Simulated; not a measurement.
# Free-electron estimates for fcc barium: density of states, plasma energy, ρ₀λ, screening length and Hall coefficient

An electron count and a cell volume are often all that is known of a metal before its bands are calculated. From these two numbers the free-electron model gives the density of states, the optical weight of the conduction electrons, the product $\rho_0\lambda$ that governs the resistance of thin films, and the distance over which a charge is screened. How far can such estimates be trusted for barium?

The crystal here is face-centred cubic with one atom in the primitive cell. Under ordinary conditions barium is body-centred cubic, so the comparison concerns a computed structure and not the everyday metal. The first attempt at the Fermi wavevector contains an error, which is found and corrected further on.

| quantity | symbol | value | unit | origin |
| --- | --- | --- | --- | --- |
| valence (s and p) electrons in the cell | $Z$ | 2 | – | from the groups of the elements |
| cell volume | $V$ | 58.34 | Å³ | from the cell |
| meshes of the full calculation: k mesh of the density; phonon wavevectors solved; fine mesh of the Fermi-surface sums (the scattering mesh) | $\text{meshes}$ | 9×9×9; 3×3×3; 12×12×12 | – | computed [1] |

[1] Computed: unnamed code, DFT PBEsol, scalar-relativistic, plane waves, PAW.

Constants: $a_B$ = 0.52918 Å; $\hbar^2/2m_0$ = 3.81 eV Å²; $e^2/4\pi\varepsilon_0$ = 14.4 eV Å; $\hbar$ = 1.0546×10⁻³⁴ J s; $e$ = 1.6022×10⁻¹⁹ C.

## Filling the sphere

The lattice potential is replaced by a constant, and the interaction between electrons is dropped. The Schrödinger equation

$$-\frac{\hbar^2}{2m_0}\nabla^2\psi=E\psi$$

then has plane waves $e^{i\mathbf k\cdot\mathbf r}$ as solutions, with $E=\hbar^2k^2/2m_0$ and velocity $v=\hbar k/m_0$. The electron density is

$$n=\frac{Z}{V}=\frac{2}{58.34\ \text{Å}^3}=0.03428\ \text{Å}^{-3}.$$

The radius of the sphere that holds one electron, in Bohr radii, is

$$\frac{r_s}{a_B}=\frac{1}{a_B}\left(\frac{3}{4\pi n}\right)^{1/3}=\frac{(6.964\ \text{Å}^3)^{1/3}}{0.52918\ \text{Å}}=3.61.$$

Periodic boundary conditions in a volume $\Omega$ allow one wavevector per $(2\pi)^3/\Omega$. Per unit volume, a sphere of radius $k_F$ therefore contains

$$\frac{1}{(2\pi)^3}\int_0^{k_F}4\pi k^2\,dk=\frac{k_F^3}{6\pi^2}$$

states. Setting this equal to $n$ gives

$$k_F=(6\pi^2n)^{1/3}=(6\pi^2\times0.03428\ \text{Å}^{-3})^{1/3}=1.266\ \text{Å}^{-1},$$

$$E_F=\frac{\hbar^2k_F^2}{2m_0}=3.81\ \text{eV Å}^2\times(1.266\ \text{Å}^{-1})^2=6.107\ \text{eV}.$$

## A check against the Brillouin zone

The Brillouin zone has volume $(2\pi)^3/V$, and one full band holds two electrons per cell. With $Z=2$, the Fermi sphere must have exactly the volume of the zone. The sphere just found has

$$\frac{4\pi}{3}k_F^3=\frac{4\pi}{3}\,6\pi^2\,\frac{2}{V}=2\,\frac{(2\pi)^3}{V}.$$

This is twice the zone, with room for four electrons per cell.

The integral counted wavevectors, while $n$ counts electrons of both spins. Each wavevector takes two electrons, so the correct condition is

$$n=2\,\frac{k_F^3}{6\pi^2}=\frac{k_F^3}{3\pi^2}.$$

The corrected values are

$$k_F=(3\pi^2\times0.03428\ \text{Å}^{-3})^{1/3}=1.005\ \text{Å}^{-1},$$

$$E_F=3.81\ \text{eV Å}^2\times(1.005\ \text{Å}^{-1})^2=3.848\ \text{eV}.$$

## Density of states

Up to energy $E$ the sphere holds $n(E)=(2m_0E/\hbar^2)^{3/2}/3\pi^2$ electrons per volume. Its derivative at $E_F$ is the density of states per volume for both spins,

$$g=\frac{dn}{dE}\bigg|_{E_F}=\frac{3n}{2E_F}.$$

Per cell this becomes

$$N(E_F)=Vg=\frac{3Z}{2E_F}=\frac{3\times2}{2\times3.848\ \text{eV}}=0.7796\ \text{states/eV}.$$

## Plasma energy

A field $F$ along $x$ moves every wavevector at the rate $-eF/\hbar$, so the occupation $f$ changes at the rate $eFv_x\,\partial f/\partial E$. The current density then grows as

$$\frac{dj}{dt}=e^2F\int\frac{2\,d^3k}{(2\pi)^3}\,v_x^2\left(-\frac{\partial f}{\partial E}\right)=\frac{e^2}{3}\,g\,v_F^2\,F,$$

because $v_x^2$ averages to $v_F^2/3$ over the sphere. In a uniform oscillation $dF/dt=-j/\varepsilon_0$, hence $d^2F/dt^2=-\omega_p^2F$ with

$$\omega_p^2=\frac{e^2}{3\varepsilon_0}\,g\,v_F^2=\frac{ne^2}{\varepsilon_0m_0}.$$

The last form uses $E_F=m_0v_F^2/2$. In numbers,

$$\hbar\omega_p=\sqrt{8\pi n\,\frac{e^2}{4\pi\varepsilon_0}\,\frac{\hbar^2}{2m_0}}=\sqrt{0.8616\times14.4\times3.81}\ \text{eV}=6.875\ \text{eV}.$$

## Resistivity times mean free path

If collisions destroy the current at the rate $j/\tau$, the steady state has $1/\rho_0=ne^2\tau/m_0$. With $\lambda=v_F\tau$,

$$\rho_0\lambda=\frac{m_0v_F}{ne^2}=\frac{3\pi^2\hbar}{e^2k_F^2}.$$

$$\rho_0\lambda=\frac{3.123\times10^{-33}\ \text{J s}}{(1.6022\times10^{-19}\ \text{C})^2(1.005\times10^{10}\ \text{m}^{-1})^2}=12.04\times10^{-16}\ \Omega\,\text{m}^2.$$

The same integrals can be written for a Fermi surface of any shape in a cubic crystal. With $d^3k=dS\,dE/\hbar v$,

$$g=\frac{1}{4\pi^3\hbar}\int\frac{dS}{v},\qquad \omega_p^2=\frac{e^2}{12\pi^3\hbar\varepsilon_0}\int v\,dS,\qquad \frac{1}{\rho_0\lambda}=\frac{e^2S}{12\pi^3\hbar}.$$

The last expression takes $\lambda$ as uniform over the surface. The speed has dropped out of it, and only the area $S$ remains.

## Screening length

A slowly varying potential $\phi$ raises the local electron density by $ge\phi$. Away from the charge being screened, Poisson's equation becomes $\nabla^2\phi=(e^2g/\varepsilon_0)\phi$, whose solution around a point charge is $e^{-r/\lambda_{TF}}/r$. Inserting $g=m_0k_F/\pi^2\hbar^2$ and $a_B=4\pi\varepsilon_0\hbar^2/m_0e^2$ gives

$$\frac{1}{\lambda_{TF}^2}=\frac{e^2g}{\varepsilon_0}=\frac{4k_F}{\pi a_B},$$

$$\lambda_{TF}=\sqrt{\frac{\pi\times0.52918\ \text{Å}}{4\times1.005\ \text{Å}^{-1}}}=0.643\ \text{Å}.$$

This is shorter than $1/k_F$, about 1 Å, so the potential does not vary slowly on the scale of the electron waves. The result is a scale for the screening and not an accurate profile.

## Hall coefficient

In a magnetic field $B$ along $z$, with current only along $x$, the sideways force vanishes when $F_y=v_xB$. Since $j_x=-nev_x$,

$$R_H=\frac{F_y}{j_xB}=-\frac{1}{ne}=-\frac{1}{0.03428\times10^{30}\ \text{m}^{-3}\times1.6022\times10^{-19}\ \text{C}}=-18.2\times10^{-11}\ \text{m}^3/\text{C}.$$

| step | symbol | value | unit |
| --- | --- | --- | --- |
| electron density | $n$ | 0.03428 | 1/Å³ |
| density parameter | $r_s/a_B$ | 3.61 | – |
| Fermi wavevector | $k_F$ | 1.005 | 1/Å |
| Fermi energy | $E_F$ | 3.848 | eV |
| density of states per cell, both spins | $N(E_F)$ | 0.7796 | states/eV |
| plasma energy | $\hbar\omega_p$ | 6.875 | eV |
| product of resistivity and mean free path | $\rho_0\lambda$ | 12.04 | 10⁻¹⁶ Ω m² |
| Thomas-Fermi length | $\lambda_{TF}$ | 0.643 | Å |
| Hall coefficient | $R_H$ | −18.2 | 10⁻¹¹ m³/C |

## Against the computed bands

The reference is a single density-functional calculation (PBEsol, scalar-relativistic) that includes the lattice potential. It carries a warning that its eigensolver did not converge, and nothing here shows how much this affects the reference values. Its plasma energy is the intraband part alone. The plasmon seen in energy loss also involves interband transitions and is a different quantity.

| quantity | this estimate | held against | unit | estimate less reference |
| --- | --- | --- | --- | --- |
| density of states at the Fermi level | 0.7796 | 1.62 (a) | states/eV | −0.840 (−52 %) |
| Drude (intraband) plasma energy | 6.875 | 2.96 (a) | eV | +3.92 (+132 %) |
| product ρ₀λ | 12.04 | 20.2 (a) | 10⁻¹⁶ Ω m² | −8.16 (−40 %) |
| low-field Hall coefficient at 300 K | −18.2 | 129 (a) | 10⁻¹¹ m³/C | −147 |

(a) Full calculation, as in [1].

The free-electron model gives about half the computed density of states and more than twice the computed plasma energy. Its $\rho_0\lambda$ is 40 % too low. A heavier mass in an otherwise spherical band cannot repair all three, because it would leave $\rho_0\lambda$ unchanged.

The surface formulas show what is needed. Read through the area formula, the computed $\rho_0\lambda$ corresponds to a Fermi surface with about 0.6 of the sphere's area. The density of states goes roughly as $S/v$, and its rise by a factor of about 2.1 then requires a typical speed near 0.3 of the free value. The squared plasma energy goes as $Sv$ and should fall to about 0.17 of the free value; the table gives about 0.19. One loss of area and one loss of typical speed thus account for most of all three misses.

## What the misses say about barium

The loss of area starts from the electron count but is not fixed by it. The Fermi sphere has the same volume as the Brillouin zone but not its shape, so it must cross the zone faces, where gaps can remove parts of its surface. How much disappears depends on the width of the gaps and on the mixing of the bands, which the count does not give. The loss of speed has two likely causes. The 5d states of barium lie close to the Fermi level and can mix into the s and p bands, making them flatter, and bands also flatten where they meet the gaps at the zone faces. Both causes are argued from general knowledge of such metals, and the comparison above does not tell them apart.

The Hall coefficient comes out with the opposite sign. With two electrons per cell, every electron that spills into a higher band leaves a hole below, so electrons and holes are equal in number. At low field this balance alone does not overturn $-1/ne$. An electron is scattered before it has gone far around its orbit, and what counts is how each part of the Fermi surface is curved and how fast its electrons move. With narrow gaps most of the surface would stay close to the sphere, and the free-electron value could survive roughly. The computed positive value means that hole-like parts outweigh the others, which calls for a surface changed well beyond narrow strips at the zone faces. Wide gaps and mixing with the 5d states could both do this, and the comparison does not separate them. The size of the coefficient deserves little weight, since small pockets and sharp corners count heavily in it and it converges slowly with the mesh.

For fcc barium, then, the electron count and volume give $\rho_0\lambda$ to within a factor of two, and the density of states and plasma energy only to a factor of two or somewhat more. These margins, like the verdicts below, are measured against one calculation whose eigensolver did not fully converge, so they are provisional. The screening length suffers less, because it varies as $N(E_F)^{-1/2}$: the computed density of states would shorten it by about 30 % within the Thomas-Fermi picture. The free-electron Hall coefficient disagrees with the computed one even in sign, and should not be relied on for this structure.

Wall times in the study that this comes from, which may hold more runs than are used here (PBEsol, Ba, 1 atom, cutoff 420 eV), all on 4 threads of Arm Neoverse V2, shared host:

| run | k-mesh | q-mesh | dense mesh | runs | wall time |
| --- | --- | --- | --- | --- | --- |
| cell relaxation | 8×8×8 | – | – | 2 | 0.82 to 1.9 s each |
| DFPT phonons and electron-phonon coupling | 9×9×9 | 3×3×3 | 12×12×12 | 1 | 59 s |

[Starting structures of one or more of these runs were taken from the Materials Project.]
